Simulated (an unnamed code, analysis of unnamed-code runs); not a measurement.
**Cl_Bi in monolayer Bi: energy, spin and levels**

Question: what does Cl_Bi cost in monolayer Bi, which spin state does it take, and where do its states lie against the vacuum level? Model: a cell of 18 host atoms with 1 Bi taken out and 1 Cl put in, with vacuum above and below.

Main program and level: unnamed code; plane-wave PAW DFT, PBEsol; supercells relaxed in a periodic cell with vacuum, the primitive cell and the final single points with the Coulomb interaction cut along the normal.

The database entry behind the starting cell lists a temperature near 78 K, so it need not match the best structure at ambient conditions.

## 1. Set-up

The cell holds 18 atoms: 17 Bi and 1 Cl. Cell: a = 12.760 Å, b = 12.760 Å, c = 30.000 Å, α = 90.0°, β = 90.0°, γ = 120.0°. It derives from Bi (Bi monolayer (from R-3m)), repeated 3×3×1. Vacuum lies along c. Nearest the centre at fractional (0.556, 0.444, 0.473): Cl10 at 0.07 Å, Bi13 at 2.96 Å, Bi15 at 2.96 Å, Bi7 at 2.96 Å, Bi16 at 4.25 Å, Bi8 at 4.25 Å, Bi18 at 4.25 Å, Bi2 at 4.25 Å.

As a file:

```xyz
18
Lattice="12.7596 0.0000 0.0000 -6.3798 11.0501 0.0000 0.0000 0.0000 30.0000" Properties=species:S:1:pos:R:3
Bi   -2.1266    3.6834   15.8616
Bi    2.1266    1.2278   14.1384
Bi   -4.2532    7.3668   15.8616
Bi    0.0000    4.9112   14.1384
Bi   -6.3798   11.0501   15.8616
Bi   -2.1266    8.5945   14.1384
Bi    2.1266    3.6834   15.8616
Bi    6.3798    1.2278   14.1384
Bi    0.0000    7.3668   15.8616
Cl    4.2532    4.9112   14.1384
Bi   -2.1266   11.0501   15.8616
Bi    2.1266    8.5945   14.1384
Bi    6.3798    3.6834   15.8616
Bi   10.6330    1.2278   14.1384
Bi    4.2532    7.3668   15.8616
Bi    8.5064    4.9112   14.1384
Bi    2.1266   11.0501   15.8616
Bi    6.3798    8.5945   14.1384
```

The cell's shortest repeat is 12.8 Å.

## 2. The perfect sheet

One layer is cut from the bulk crystal and relaxed, atoms and in-plane cell, with the Coulomb interaction cut along the normal so that the layer doesn't feel its images.

cell/input.yaml

```yaml
crystal:
  lattice:
    - [4.535, 0.0, 0.0]
    - [-2.2675, 3.927425, 0.0]
    - [0.0, 0.0, 25.590952]
  atoms:
    - { symbol: Bi, position: [0.0, 1.0, 0.5310843] }
    - { symbol: Bi, position: [0.6666667, 0.3333333, 0.4689157] }
  periodic: [true, true, false]
basis:
  ecutwfc: 420
  xc_grid: 2
hamiltonian:
  xc: pbesol
kpoints:
  mp_grid: { grid: [8, 8, 1] }
scf:
  occupations: { method: fermi_dirac, width: 0.02 }
  max_iter: 80
relax:
  f_tol: 0.005
  max_steps: 60
  cell: {}
output:
  forces: true
checkpoint:
  write: "../cell.run"
  compress: false
  write_wavefunctions: false
  write_every: 100000
```

The run is started by

```sh
> dft run input.yaml --threads 4 --pin off --max-ram 9420MiB --backend cpu --events-out ev --progress --plain --runs-dir out
```

Numbers of over 12 decimals in the logs are rounded to 6 here.

What it wrote:

```text
[... repeated set-up lines and file paths are left out, and long positions are rounded to six places ...]
Warning: crystal.periodic: the lattice vector that does not repeat stood 0.000° off the slab's normal, 25.591 Å along it as the deck builds it. [...]
crystal.periodic: the lattice vector that does not repeat stood 0.000° off the slab's normal, 25.591 Å along it as the deck builds it. [...]
Engine: dft, aarch64-unknown-linux-gnu
Pseudopotentials: kind: paw
Pseudopotential: Bi, paw, valence charge 15, recommended cutoff 420 eV (normal), Bi.paw
Functional definition: PBEsol
  exchange = pbesol_x
  correlation = pbesol_c
Crystal: 2 atoms, lattice volume = 480.571 Å³
Basis set: ecut = 420 eV, 9373 PW (Γ), exchange–correlation on 64×64×384 points (8 copies of the dense FFT grid, shifted against one another)
Bands: 19, of which v1, the nominal top of the filled ones, is band 15 counted from 1 (14 counted from 0)
Symmetry: 12 space group operations
Space group: P-3m1 (ITA 164), of the structure as read, at distance tolerance 7.8e-5 Å
k-points: 10 of 64
Non-local potential: Bi, projectors of the file, l = 0: 2, l = 1: 2, l = 2: 2, l = 3: 2
PAW form: soft (Blöchl's): semilocal exchange-correlation on the pseudo side does not see the compensation charge
PAW frozen core: Bi, regenerated for the run's functional, and the local potential with it (the file was generated under x = pbe(κ = 0.804, μ = 0.219515), c = pbe(β = 0.066725))
PAW one-centre angular grid: Bi, 590 points (default); XC on 64 Gauss nodes
Initial density: superposition of atomic densities (neutral atoms: chi_scale 0, normalization atom), corrected by the library's trained network
Initial wavefunctions: pseudopotential atomic-orbital guess
Functional: x = pbesol(κ = 0.804, μ = 0.123457), c = pbesol(β = 0.046)
SCF iter   1: F=—  HF=-24483.457006 eV  |F-HF|=—  |Δ(HF+E_count)|=         —  Δρ=6.65e-4  dr2=3.00e-3  ethr=1.77e-3  ⟨swp⟩=13.2  Hψ=1483  notcnv=0
preconditioner: auto → Resta (q_TF=auto, 1.718 Å⁻¹)  ε∞=1.5  [insulator: Δε(μ)=0.389 eV  Ē_g=7.621 eV  σ=0.020 eV  W_gap=1.00  n_scr=44 (ndim 8)  ℏωp=5.2 eV  f_vac=0.780  D(μ)=0.00/eV (n_scr^D=0)  ε∞_Penn≈1.5  vacuum switching on, ρ_ref=4.2e-3 e/Å³]
SCF iter   2: F=—  HF=-24483.457428 eV  |F-HF|=—  |Δ(HF+E_count)|=   4.22e-4  Δρ=2.88e-4  dr2=6.61e-4  ethr=1.00e-5  ⟨swp⟩=5.0  Hψ=635  notcnv=0
SCF iter   3: F=—  HF=-24483.458848 eV  |F-HF|=—  |Δ(HF+E_count)|=   1.42e-3  Δρ=8.95e-5  dr2=7.16e-5  ethr=2.20e-6  ⟨swp⟩=4.3  Hψ=360  notcnv=0
SCF iter   4: F=—  HF=-24483.459104 eV  |F-HF|=—  |Δ(HF+E_count)|=   2.56e-4  Δρ=2.46e-5  dr2=3.32e-6  ethr=2.39e-7  ⟨swp⟩=4.0  Hψ=452  notcnv=0
[...]
relax step   2: F+E_penalty+E_count = -24483.53061043 eV  Δ(F+E_penalty+E_count) = -7.150e-2 eV  max|allowed force component| = 5.353e-1 eV/Å  Δτ_max = 0.0737 Å  P = -1.440 N/m  Ω = 452.767 Å³  energy of the carried Pulay correction = +6.345e-4 eV  fix = [c, alpha, beta]  reactions: c -0.000 N/m  (6 SCF iters, dr2 threshold 2.00e-7 eV, accepted)
[...]
relax step   5: F+E_penalty+E_count = -24483.58903977 eV  Δ(F+E_penalty+E_count) = -7.856e-5 eV  max|allowed force component| = 7.453e-3 eV/Å  Δτ_max = 0.0017 Å  P = +0.009 N/m  Ω = 422.632 Å³  energy of the carried Pulay correction = +1.366e-3 eV  fix = [c, alpha, beta]  reactions: c +0.000 N/m  (4 SCF iters, dr2 threshold 5.57e-8 eV, accepted)
[...]
relax step   7: F+E_penalty+E_count = -24483.58771692 eV  Δ(F+E_penalty+E_count) = +1.325e-3 eV  max|allowed force component| = 5.508e-4 eV/Å  Δτ_max = 0.0000 Å  P = -0.003 N/m  Ω = 422.702 Å³  fix = [c, alpha, beta]  reactions: c -0.000 N/m  stress off target by 2.84e-3 N/m on what of the cell is left free  SCF on the basis re-selected at this cell (its energy is not comparable with the rows above)  (6 SCF iters)
basis re-selected at this cell: Δ(F+E_penalty+E_count) = +1.325e-3 eV, ΔP = -0.003 N/m vs the last step (what re-selecting the basis moved, of the pressure what is left beyond the Pulay correction that the steps carried, after the strain that the cell walked [...]
SCF converged after 6 iterations
Free energy (F): -24483.587717 eV
Harris-Foulkes:  -24483.587717 eV  (|F-HF|=4.73e-11)
Internal energy: -24483.587717 eV  (E = F + TS)
E sigma→0 (E₀):  -24483.587717 eV
Entropy (-TS):   -0.000000 eV (-0.000 meV/atom)
Fermi energy:    -3.812686 eV
--- Per-component energies (eV) ---
  E_band       = -625.796088
  E_kinetic    = 605.680635
  E_local      = -32240.671060  (includes V_loc(G=0)·N_el)
  E_nonlocal   = 1122.352464
  E_hartree    = 15374.059604
  E_xc         = -299.196621
  E_vxc        = -286.538872  (∫ρ·V_xc dr)
  E_paw        = -21019.355589  (= ΣΔE_a)
  E_vpaw       = -574.737476  (= ΣTr[D̂ρ^β])
  E_aug_tail   = -0.000927  (compensation charges beyond the density's cutoff)
  E_ewald      = 11973.364272
  E_core_change = 0.179504  (= ΣΔE_core)
  E_smearing   = -0.000000  (= −TS)
  E_closure    = -0.000000  (closes the sum)
  Σ components = -24483.587717   (vs F -24483.587717, Δ=0.00e0)
--- Forces (eV/Å), atoms counted from 1 ---
  atom   1  Bi    -0.00000000    -0.00000000     0.00055082
  atom   2  Bi     0.00000000    -0.00000000    -0.00055082
  max |Σ_I F_I| component: 4.63e-18 eV/Å
--- 2D stress c σ (N/m, compression-positive) ---
       -0.002842      -0.000000       0.000000
       -0.000000      -0.002842       0.000000
        0.000000       0.000000      -0.000000
  P = ½ c Tr σ = -0.0028 N/m
--- Relaxed structure (6 steps of the walk, 6 accepted, 1 SCFs on fresh bases) ---
  F+E_penalty+E_count = -24483.58771692 eV   max|allowed force component| = 5.508e-4 eV/Å   (the final SCF, on the basis selected at the relaxed cell)
  cell:  # Å, volume = 422.7020 Å³
    - [4.253197, 0.0, 0]
    - [-2.126599, 3.683377, 0]
    - [0, 0, 26.981907]
  atoms:
    - { symbol: Bi, position: [1.1102230246251565e-16, 1.000000, 0.506157] }
    - { symbol: Bi, position: [0.666667, 0.333333, 0.442291] }
```

Run time: 7 s. Hardware: 4 threads of Arm Neoverse V2, shared host; peak memory 0.63 GiB; 26 s of CPU time.

The in-plane vectors went from 4.535 and 4.535 Å, as in the bulk, to 4.253 and 4.253 Å; the layer is 1.72 Å thick between its outer atoms.

## 3. Does the sheet stay flat and symmetric?

The defect-free supercell is relaxed from atoms displaced by 0.08 Å at random. A buckling or a charge-density wave of the sheet itself would otherwise be counted to the defect.

pristine.relax/input.yaml

```yaml
crystal:
  lattice:
    - [12.7595921221, 0.0, 0.0]
    - [-6.379796061, 11.0501309197, 0.0]
    - [0.0, 0.0, 14.0]
  atoms:
    - { symbol: Bi, position: [0.0, 0.3333333333, 0.5615441773] }
    - { symbol: Bi, position: [0.2222222222, 0.1111111111, 0.4384558227] }
    - { symbol: Bi, position: [0.0, 0.6666666667, 0.5615441773] }
    - { symbol: Bi, position: [0.2222222222, 0.4444444444, 0.4384558227] }
[... 8 atom lines left out ...]
    - { symbol: Bi, position: [0.6666666667, 0.3333333333, 0.5615441773] }
    - { symbol: Bi, position: [0.8888888889, 0.1111111111, 0.4384558227] }
    - { symbol: Bi, position: [0.6666666667, 0.6666666667, 0.5615441773] }
    - { symbol: Bi, position: [0.8888888889, 0.4444444444, 0.4384558227] }
    - { symbol: Bi, position: [0.6666666667, 1.0, 0.5615441773] }
    - { symbol: Bi, position: [0.8888888889, 0.7777777778, 0.4384558227] }
basis:
  ecutwfc: 420
  xc_grid: 2
hamiltonian:
  xc: pbesol
kpoints:
  mp_grid: { grid: [2, 2, 1] }
scf:
  occupations: { method: fermi_dirac, width: 0.01 }
  max_iter: 80
output:
  forces: true
relax:
  f_tol: 0.015
  max_steps: 100
  random_displacement: { amplitude: 0.08, seed: 4487 }
```

What it wrote:

```text
[...]
Crystal: 18 atoms, lattice volume = 1973.932 Å³
Basis set: ecut = 420 eV, 38615 PW (Γ), exchange–correlation on 180×180×192 points (8 copies of the dense FFT grid, shifted against one another)
Bands: 162, of which v1, the nominal top of the filled ones, is band 135 counted from 1 (134 counted from 0)
Symmetry: 1 space group operations
k-points: 4
[...]
SCF iter   1: F=—  HF=-220351.630148 eV  |F-HF|=—  |Δ(HF+E_count)|=         —  Δρ=1.09e-3  dr2=3.83e-2  ethr=1.77e-3  ⟨swp⟩=7.0  Hψ=2607  notcnv=0
[...]
SCF iter   7: F=-220351.662680 eV  HF=-220351.662676 eV  |F-HF|=4.18e-6  |Δ(HF+E_count)|=   1.54e-5  Δρ=7.04e-6  dr2=1.48e-6  ethr=2.08e-9  ⟨swp⟩=5.0  Hψ=2071  notcnv=0
SCF 1 converged in 7 iterations: F = -220351.662680 eV  dr2 = 1.48e-6
[...]
atom  16  Bi    -0.00084951    -0.00064642    -0.00099295
  atom  17  Bi     0.00033869    -0.00065363     0.00074050
  atom  18  Bi     0.00004763    -0.00005466    -0.00001219
  max |Σ_I F_I| component: 7.36e-5 eV/Å
--- Relaxed structure (4 steps of the walk, 3 accepted, 0 SCFs on fresh bases) ---
  F+E_penalty+E_count = -220352.09817148 eV   max|allowed force component| = 1.635e-3 eV/Å
  atoms:
    - { symbol: Bi, position: [-0.000672, 0.333911, 0.563079] }
    - { symbol: Bi, position: [0.221901, 0.112066, 0.439800] }
    - { symbol: Bi, position: [-0.000339, 0.667688, 0.562639] }
    - { symbol: Bi, position: [0.221677, 0.444920, 0.440303] }
    - { symbol: Bi, position: [-0.000452, 1.000660, 0.562587] }
    - { symbol: Bi, position: [0.221709, 0.778433, 0.439516] }
    - { symbol: Bi, position: [0.332997, 0.333926, 0.563133] }
    - { symbol: Bi, position: [0.555281, 0.111976, 0.439370] }
[...]
- { symbol: Bi, position: [0.666252, 0.667511, 0.562794] }
    - { symbol: Bi, position: [0.888752, 0.445316, 0.439875] }
    - { symbol: Bi, position: [0.666166, 1.000828, 0.562495] }
    - { symbol: Bi, position: [0.888284, 0.778465, 0.439636] }
[key lines of the parts left out:]
SCF converged after 7 iterations
Free energy (F): -220352.098171 eV
Fermi energy:    0.577084 eV
```

Run time: 56 s. Hardware: 4 threads; peak memory 5.3 GiB; 3.6 min of CPU time.

A first try of the k-points missed the dense mesh's energy by 197 meV an atom, so the mesh was refined. At a 2×2×1 Γ-centred mesh the symmetric supercell lies within 11 meV an atom of the primitive cell's dense mesh.

It returns to the energy of the symmetric cell, so the symmetric sheet is kept as the host.

## 4. Band edges against the vacuum level

With the interaction cut along the normal, the potential far from the sheet is the zero of energy, so band edges and defect states of different cells share one scale, as long as a cell has no dipole along the normal.

host/input.yaml

```yaml
crystal:
  lattice:
    - [4.253197374, 0.0, 0.0]
    - [-2.126598687, 3.6833769732, 0.0]
    - [0.0, 0.0, 30.0]
  atoms:
    - { symbol: Bi, position: [0.0, 1.0, 0.5287206161] }
    - { symbol: Bi, position: [0.6666666667, 0.3333333333, 0.4712793839] }
  periodic: [true, true, false]
basis:
  ecutwfc: 420
  xc_grid: 2
hamiltonian:
  xc: pbesol
kpoints:
  mp_grid: { grid: [6, 6, 1] }
  band_path: { path: [VBM, CBM], npoints: 1 }
scf:
  occupations: { method: fixed }
  max_iter: 80
output:
  forces: true
  eigenvalues: true
  write_potential: true
  volumetric_format: npy
```

What it wrote:

```text
[...]
Crystal: 2 atoms, lattice volume = 469.984 Å³
Basis set: ecut = 420 eV, 9167 PW (Γ), exchange–correlation on 60×60×432 points (8 copies of the dense FFT grid, shifted against one another)
Bands: 19, of which v1, the nominal top of the filled ones, is band 15 counted from 1 (14 counted from 0)
Symmetry: 12 space group operations
[...]
k-points: 7 of 36
[...]
SCF iter   1: F=—  HF=-24483.564183 eV  |F-HF|=—  |Δ(HF+E_count)|=         —  Δρ=7.26e-4  dr2=4.01e-3  ethr=1.77e-3  ⟨swp⟩=7.9  Hψ=737  notcnv=0  defer=11
[...]
SCF iter   6: F=-24483.566360 eV  HF=-24483.566360 eV  |F-HF|=1.19e-8  |Δ(HF+E_count)|=   4.89e-7  Δρ=1.15e-6  dr2=1.72e-8  ethr=1.27e-10  ⟨swp⟩=26.1  Hψ=1909  notcnv=0
SCF 1 converged in 6 iterations: F = -24483.566360 eV  dr2 = 1.72e-8
[...]
NSCF: frozen V_eff on 7 k-points
[...]
SCF converged after 6 iterations
Free energy (F): -24483.566360 eV
[...]
Internal energy: -24483.566360 eV  (E = F + TS)
E sigma→0 (E₀):  -24483.566360 eV
Fermi energy:    -4.094846 eV
[...]
--- Forces (eV/Å), atoms counted from 1 ---
  atom   1  Bi     0.00000000    -0.00000000    -0.01774750
  atom   2  Bi     0.00000000     0.00000000     0.01774750
  max |Σ_I F_I| component: 0.00e0 eV/Å
--- Band table (eV; the first three rows and the last of 7) ---
[...]
[... further k-points left out ...]
  ° read free of the cell's end (the report's vacuum.weakly_bound_levels)
```

Elapsed: 2.5 s, on 4 threads; peak memory 0.6 GiB; 9 s of CPU time.

In the SCF lines HF is the Harris–Foulkes energy and dr2 the Hartree energy of the density residual, in eV; the loop may stop once dr2 is under the threshold and the program's other checks hold. Hψ counts applications of the Hamiltonian.

The band edges were searched for over the zone, on the density of this mesh. The valence top lies 4.09 eV and the conduction bottom 3.51 eV below the vacuum level: a gap of 0.58 eV.

(Part 1 of 3 ends here.)

[Logs are printed without paths, hosts, clocks, repeated set-up lines and the standing remarks that a program may print on its own settings, such as how far it seeks lower states.]

[Hosts, paths, dates, database ids (printed as entryN), source tags and the programs' standing remarks are cut or masked in the printed files.]

[Maps of the electrostatic potential energy from the unnamed code leave out the sawtooth potential of an applied field or a dipole correction, so their vacuum need not be flat.]
